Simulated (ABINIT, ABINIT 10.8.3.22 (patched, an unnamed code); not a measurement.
# SrCl2 (Fm-3m): G0W0 on several meshes in ABINIT

Aim: the GW shift of SrCl2 (Fm-3m) against the k mesh.

Main program and level: ABINIT 10.8.3.22 (patched build); PBE and many-body steps on it, plane waves.

## (1) The starting structure

It takes space group Fm-3m (No. 225, cubic). The conventional cell has a = 6.977 Å, b = 6.977 Å, c = 6.977 Å, α = 90.00°, β = 90.00°, γ = 90.00°. Nearest to Sr lie 8 Cl at 3.02 Å. Nearest to Cl lie 4 Sr at 3.02 Å. Farther neighbours and most contacts between anions are not listed.

The cell and positions come from the Crystallography Open Database and are kept as given unless a step says otherwise.

## (2) Empty states on the mesh, 2×2×2 mesh, 163 bands

This step: ABINIT 10.8.3.22 (patched build); DFT, PBE, plane waves, norm-conserving pseudopotentials.

The sums over transitions need many empty states on a uniform mesh; this step solves for them.

Input file run.abi:

```
acell 3*1.0 Angstrom
rprim 
  -0.000000000000 3.488350000000 3.488350000000
  3.488350000000 -0.000000000000 3.488350000000
  3.488350000000 3.488350000000 -0.000000000000
ntypat 2
znucl 38 17
natom 3
typat 1 2 2
xred 
  0.000000000000 0.000000000000 0.000000000000
  0.250000000000 0.250000000000 0.250000000000
  0.750000000000 0.750000000000 0.750000000000
pp_dirpath "pseudos"
pseudos "Sr.upf, Cl.upf"
ecut 28
ngkpt 2 2 2
nshiftk 1
shiftk 0 0 0
kptopt 1
chksymbreak 0
iscf -2
irdden 1
istwfk *1
nband 163
nbdbuf 14
tolwfr 1e-09
nstep 60
prtvol 0
indata_prefix "in"
outdata_prefix "out"
tmpdata_prefix "tmp"
```

Run with:

```bash
$ abinit run.abi > log
```

Numbers of over 12 decimals in the logs are rounded to 6 here.

What it wrote:

```text
.Version 10.8.3.22 of ABINIT. v10.8.2 released Aug 2026.

 Symmetries : space group Fm -3 m (#225); Bravais cF (face-center cubic)
[... echo of the input left out ...]
== DATASET  1 ==================================================================
-   mpi_nproc: 1, omp_nthreads: -1 (-1 if OMP is not activated)

--- !DatasetInfo
iteration_state: {dtset: 1, }
dimensions: {natom: 3, nkpt: 3, mband: 163, nsppol: 1, nspinor: 1, nspden: 1, mpw: 4088, }
cutoff_energies: {ecut:  28.0, pawecutdg:  -1.0, }
[...]
2.64195    2.68519    2.68519    2.68519    2.77694    2.80786    2.81252    2.81252
   2.84292    2.84292    2.84292    2.91767    2.91780    2.91829    2.93530    2.93631
   2.93764    2.93837    2.94532
 prteigrs : prtvol=0 or 1, do not print more k-points.

== END DATASET(S) ==============================================================
================================================================================

 -outvars: echo values of variables after computation  --------
            nband         163
             nkpt           3
          spgroup         225
 [... the other variables as echoed above ...]

 Calculation completed.
```

Elapsed: 78 s, on 1 MPI rank of Arm Neoverse V1, shared host; peak memory 0.11 GiB.

This step gave:

```
gap                                                           : 5.343 eV
k of the valence top                                          : 0.5, 0.5, 0
k of the conduction bottom                                    : 0, 0, 0
least direct gap                                              : 5.512 eV
k points computed                                             : 3
lowest point of the top converged band, above the valence top : 73.8969 eV
```

On this mesh the gap is 5.343 eV.

The density comes from a self-consistent run that is not shown.

## (3) Screening, 2×2×2 mesh, 68 bands, screening to 114.3 eV

The RPA dielectric matrix is built and inverted for each q.

This step: RPA screening on PBE, plane waves, norm-conserving pseudopotentials.

run.abi: that of step 2 with these lines changed.

```diff
@@ -21,10 +21,11 @@
 chksymbreak 0
-iscf -2
-irdden 1
 istwfk *1
-nband 163
-nbdbuf 14
-tolwfr 1e-09
-nstep 60
-prtvol 0
+occopt 1
+irdwfk 1
+optdriver 3
+nband 68
+ecuteps 4.2
+inclvkb 2
+awtr 1
+symchi 1
 indata_prefix "in"
```

Run with:

```bash
$ abinit run.abi > log
```

What it wrote:

```text
.Version 10.8.3.22 of ABINIT. v10.8.2 released Aug 2026.

 Symmetries : space group Fm -3 m (#225); Bravais cF (face-center cubic)
[... echo of the input left out ...]
== DATASET  1 ==================================================================
-   mpi_nproc: 1, omp_nthreads: -1 (-1 if OMP is not activated)

--- !DatasetInfo
iteration_state: {dtset: 1, }
dimensions: {natom: 3, nkpt: 3, mband: 68, nsppol: 1, nspinor: 1, nspden: 1, mpw: 4088, }
cutoff_energies: {ecut:  28.0, pawecutdg:  -1.0, }
electrons: {nelect:   2.40000000E+01, charge:   0.00000000E+00, occopt:   1.00000000E+00, tsmear:   1.00000000E-02, }

 SCREENING: Calculation of the susceptibility and dielectric matrices

 Based on a program developped by R.W. Godby, V. Olevano, G. Onida, and L. Reining.
 Incorporated in ABINIT by V. Olevano, G.-M. Rignanese, and M. Torrent.
.Using double precision arithmetic ; gwpc =  8

[... cell and pseudopotentials left out ...]
--------------------------------------------------------------------------------

 ==== K-mesh for the wavefunctions ====
 Number of points in the irreducible wedge :     3
[... list of points left out ...]
 Together with 48 symmetry operations and time-reversal symmetry
 yields     8 points in the full Brillouin Zone.

 ==== Q-mesh for the screening function ====
 Number of points in the irreducible wedge :     3
[... list of points left out ...]
 Together with 48 symmetry operations and time-reversal symmetry
 yields     8 points in the full Brillouin Zone.

 setmesh: FFT mesh size selected  =    32x   32x   32
          total number of points  =        32768

 vcoul_init : cutoff-mode = AUXILIARY_FUNCTION
 q-points for optical limit:   1
     1)      0.000010    0.000020    0.000030

- screening: taking advantage of time-reversal symmetry
- Maximum band index for partially occupied states nbvw = 12
- Remaining bands to be divided among processors   nbcw = 56
- Number of bands treated by each node ~56

 Number of electrons calculated from density =   24.0000; Expected =   24.0000
 average of density, n =  0.041891
 r_s =    1.7862
 omega_plasma =   19.7432 [eV]

 calculating chi0 at frequencies [eV] :
  1    0.000000E+00    0.000000E+00
  2    0.000000E+00    1.974321E+01

--------------------------------------------------------------------------------
  q-point number  1        q = ( 0.000000, 0.000000, 0.000000) [r.l.u.]
--------------------------------------------------------------------------------
[... chi0 elements left out ...]
 For q-point:  0.000010 0.000020 0.000030
  dielectric constant =   2.8636
  dielectric constant without local fields =   3.3705

  Average fulfillment of the sum rule on Im[epsilon] for q-point    1 :     60.57  [%]
[... wings left out ...]
  q-point number  2        q = ( 0.500000, 0.000000, 0.000000) [r.l.u.]
--------------------------------------------------------------------------------
[... chi0 elements left out ...]
  Average fulfillment of the sum rule on Im[epsilon] for q-point    2 :     69.26  [%]

 [... 1 further q-points ...]
```

Elapsed: 10 s, on 1 MPI rank; peak memory 0.2 GiB.

This step gave:

```
ε∞ with local fields, on this mesh, along the program's q direction : 2.864
the same without local fields                                       : 3.370
plasma frequency                                                    : 19.74 eV
plane waves in the screening matrix                                 : 259
```

Local fields lower ε∞ by 15 %. On a Γ-centred mesh this coarse the value itself is usually too large, while a short band sum pulls it down.

## (4) 2×2×2

The self-energy is evaluated for the states that the input lists, and the levels follow from it, in one-shot runs by the linearised quasiparticle equation.

This step: G0W0 on PBE, plane waves, norm-conserving pseudopotentials.

run.abi: that of step 3 with these lines changed.

```diff
@@ -24,8 +24,17 @@
 irdwfk 1
-optdriver 3
+optdriver 4
 nband 68
+gwcalctyp 0
+ecutsigx 28
+symsigma 1
+nkptgw 2
+kptgw 
+  0.5000000000 0.5000000000 0.0000000000
+  0.0000000000 0.0000000000 0.0000000000
+bdgw 
+  10 14
+  10 15
 ecuteps 4.2
-inclvkb 2
-awtr 1
-symchi 1
+irdscr 1
+ppmodel 1
 indata_prefix "in"
```

Run with:

```bash
$ abinit run.abi > log
```

What it wrote:

```text
.Version 10.8.3.22 of ABINIT. v10.8.2 released Aug 2026.

 Symmetries : space group Fm -3 m (#225); Bravais cF (face-center cubic)
[... echo of the input left out ...]
== DATASET  1 ==================================================================
-   mpi_nproc: 1, omp_nthreads: -1 (-1 if OMP is not activated)

--- !DatasetInfo
iteration_state: {dtset: 1, }
dimensions: {natom: 3, nkpt: 3, mband: 68, nsppol: 1, nspinor: 1, nspden: 1, mpw: 4088, }
cutoff_energies: {ecut:  28.0, pawecutdg:  -1.0, }
electrons: {nelect:   2.40000000E+01, charge:   0.00000000E+00, occopt:   1.00000000E+00, tsmear:   1.00000000E-02, }

 SIGMA: Calculation of the GW corrections

 Based on a program developped by R.W. Godby, V. Olevano, G. Onida, and L. Reining.
 Incorporated in ABINIT by V. Olevano, G.-M. Rignanese, and M. Torrent.
.Using double precision arithmetic ; gwpc =  8

[... cell and pseudopotentials left out ...]
--------------------------------------------------------------------------------

 ==== K-mesh for the wavefunctions ====
 Number of points in the irreducible wedge :     3
[... list of points left out ...]
 Together with 48 symmetry operations and time-reversal symmetry
 yields     8 points in the full Brillouin Zone.

 ==== Q-mesh for screening function ====
 Number of points in the irreducible wedge :     3
[... list of points left out ...]
 Together with 48 symmetry operations and time-reversal symmetry
 yields     8 points in the full Brillouin Zone.

 vcoul_init : cutoff-mode = AUXILIARY_FUNCTION
 q-points for optical limit:   1
     1)      0.000010    0.000020    0.000030
 setmesh: FFT mesh size selected  =    45x   45x   45
          total number of points  =        91125

 Number of electrons calculated from density =   24.0000; Expected =   24.0000
 average of density, n =  0.041891
 r_s =    1.7862
 omega_plasma =   19.7432 [eV]

 === KS Band Gaps ===
  >>>> For spin  1
   Minimum direct gap =   5.5119 [eV], located at k-point      :   0.5000  0.5000  0.0000
   Fundamental gap    =   5.3429 [eV], Top of valence bands at :   0.5000  0.5000  0.0000
                                       Bottom of conduction at :   0.0000  0.0000  0.0000
 SIGMA fundamental parameters:
 PLASMON POLE MODEL  1
 number of plane-waves for SigmaX                 4015
 number of plane-waves for SigmaC and W            259
 number of plane-waves for wavefunctions          4015
 number of bands                                    68
 number of independent spin polarizations            1
 number of spinorial components                      1
 number of k-points in IBZ                           3
 number of q-points in IBZ                           3
 number of symmetry operations                      48
 number of k-points in BZ                            8
 number of q-points in BZ                            8
 number of frequencies for dSigma/dE                 9
 frequency step for dSigma/dE [eV]                0.25
 number of omega for Sigma on real axis              0
 max omega for Sigma on real axis  [eV]           0.00
 zcut for avoiding poles [eV]                     0.10

 EPSILON^-1 parameters (SCR file):
 dimension of the eps^-1 matrix on file            259
 dimension of the eps^-1 matrix used               259
 number of plane-waves for wavefunctions          4015
 number of bands                                    68
 number of q-points in IBZ                           3
 number of frequencies                               2
 number of real frequencies                          1
 number of imag frequencies                          1

 matrix elements of self-energy operator (all in [eV])

 Perturbative Calculation

--- !SelfEnergy_ee
iteration_state: {dtset: 1, }
kpoint     : [   0.500,    0.500,    0.000, ]
spin       : 1
KS_gap     :    5.512
QP_gap     :    7.830
Delta_QP_KS:    2.318
data: !SigmaeeData |
     Band     E0 <VxcDFT>   SigX SigC(E0)      Z dSigC/dE  Sig(E)    E-E0       E
       10   1.271 -14.390 -18.136   2.509   0.812  -0.232 -15.394  -1.004   0.267
       11   1.271 -14.390 -18.136   2.509   0.812  -0.232 -15.394  -1.004   0.267
       12   1.668 -14.805 -18.519   2.521   0.811  -0.232 -15.773  -0.968   0.699
       13   7.179  -8.452  -4.054  -2.836   0.864  -0.158  -7.103   1.350   8.529
       14   8.722 -11.003  -5.545  -3.057   0.855  -0.170  -8.951   2.052  10.774

--- !SelfEnergy_ee
iteration_state: {dtset: 1, }
kpoint     : [   0.000,    0.000,    0.000, ]
spin       : 1
KS_gap     :    5.677
QP_gap     :    7.662
Delta_QP_KS:    1.985
data: !SigmaeeData |
     Band     E0 <VxcDFT>   SigX SigC(E0)      Z dSigC/dE  Sig(E)    E-E0       E
       10   1.333 -14.472 -18.305   2.556   0.812  -0.232 -15.508  -1.036   0.297
       11   1.333 -14.472 -18.305   2.556   0.812  -0.232 -15.508  -1.036   0.297
       12   1.333 -14.472 -18.305   2.556   0.812  -0.232 -15.508  -1.036   0.297
       13   7.010  -7.720  -3.616  -3.005   0.864  -0.158  -6.771   0.949   7.960
       14   7.776  -9.730  -4.691  -2.946   0.860  -0.163  -7.930   1.800   9.575
       15   7.776  -9.730  -4.691  -2.946   0.860  -0.163  -7.930   1.800   9.575

== END DATASET(S) ==============================================================
================================================================================

 -outvars: echo values of variables after computation  --------
           etotal      0.0000000000E+00
            nband          68
             nkpt           3
          spgroup         225
 [... the other variables as echoed above ...]

 Calculation completed.
```

It took 12 s on 1 MPI rank; peak memory 0.22 GiB.

Numbers from this step:

| Property | Result |
| --- | --- |
| G0W0 gap on the points computed | 7.261 eV |
| starting gap on the mesh | 5.343 eV |
| k of the valence top | 0.5, 0.5, 0 |
| k of the conduction bottom | 0, 0, 0 |
| Z at the valence top | 0.811 |
| Z at the conduction bottom | 0.864 |
| least direct G0W0 gap on the computed points | 7.663 eV |

The gap on the mesh goes from 5.34 eV to 7.26 eV, a correction of +1.92 eV.

## (5) Empty states on the mesh, 4×4×4 mesh, 74 bands

This step: DFT, PBE, plane waves, norm-conserving pseudopotentials.

run.abi: that of step 4 with these lines changed.

```diff
@@ -16,3 +16,3 @@
 ecut 28
-ngkpt 2 2 2
+ngkpt 4 4 4
 nshiftk 1
@@ -21,20 +21,10 @@
 chksymbreak 0
+iscf -2
+irdden 1
 istwfk *1
-occopt 1
-irdwfk 1
-optdriver 4
-nband 68
-gwcalctyp 0
-ecutsigx 28
-symsigma 1
-nkptgw 2
-kptgw 
-  0.5000000000 0.5000000000 0.0000000000
-  0.0000000000 0.0000000000 0.0000000000
-bdgw 
-  10 14
-  10 15
-ecuteps 4.2
-irdscr 1
-ppmodel 1
+nband 74
+nbdbuf 6
+tolwfr 1e-09
+nstep 60
+prtvol 0
 indata_prefix "in"
```

Run with:

```bash
$ abinit run.abi > log
```

What it wrote:

```text
.Version 10.8.3.22 of ABINIT. v10.8.2 released Aug 2026.

 Symmetries : space group Fm -3 m (#225); Bravais cF (face-center cubic)
[... echo of the input left out ...]
== DATASET  1 ==================================================================
-   mpi_nproc: 1, omp_nthreads: -1 (-1 if OMP is not activated)

--- !DatasetInfo
iteration_state: {dtset: 1, }
dimensions: {natom: 3, nkpt: 8, mband: 74, nsppol: 1, nspinor: 1, nspden: 1, mpw: 4088, }
cutoff_energies: {ecut:  28.0, pawecutdg:  -1.0, }
[...]
1.21792    1.21792    1.26773    1.26773    1.31900    1.46058    1.46058    1.46058
   1.47171    1.47171    1.47171    1.57291    1.57291    1.57291    1.60301    1.60301
   1.68478    1.68535
 prteigrs : prtvol=0 or 1, do not print more k-points.

== END DATASET(S) ==============================================================
================================================================================

 -outvars: echo values of variables after computation  --------
            nband          74
             nkpt           8
          spgroup         225
 [... the other variables as echoed above ...]

 Calculation completed.
```

It took 57 s on 1 MPI rank; peak memory 0.1 GiB.

Numbers from this step:

```
gap                                                           : 5.343 eV
k of the valence top                                          : 0.5, 0.5, 0
k of the conduction bottom                                    : 0, 0, 0
least direct gap                                              : 5.512 eV
k points computed                                             : 8
lowest point of the top converged band, above the valence top : 38.28 eV
```

On this mesh the gap is 5.343 eV.

[end of part 1 of 2]

[Paths, hosts, dates, memory and timing lines, banners, echoed tables and standing remarks are left out of the program output.]

[Logs are printed without paths, hosts, clocks, repeated set-up lines and the standing remarks that a program may print on its own settings, such as how far it seeks lower states.]

[Runs of the session that timed out or met a known fault of the program may be left out.]

[Hosts, paths, dates, database ids (printed as entryN), source tags and the programs' standing remarks are cut or masked in the printed files.]

[G0W0 gaps are taken among the corrected bands and points alone; a level outside them can change the order at an edge.]

[Where the unnamed code stands beside ABINIT at settings called matched, ABINIT's density can come from a denser mesh and the files from another edition; pairs whose starting gaps differed by over 0.03 eV were left out, so agreement reads better than it is.]
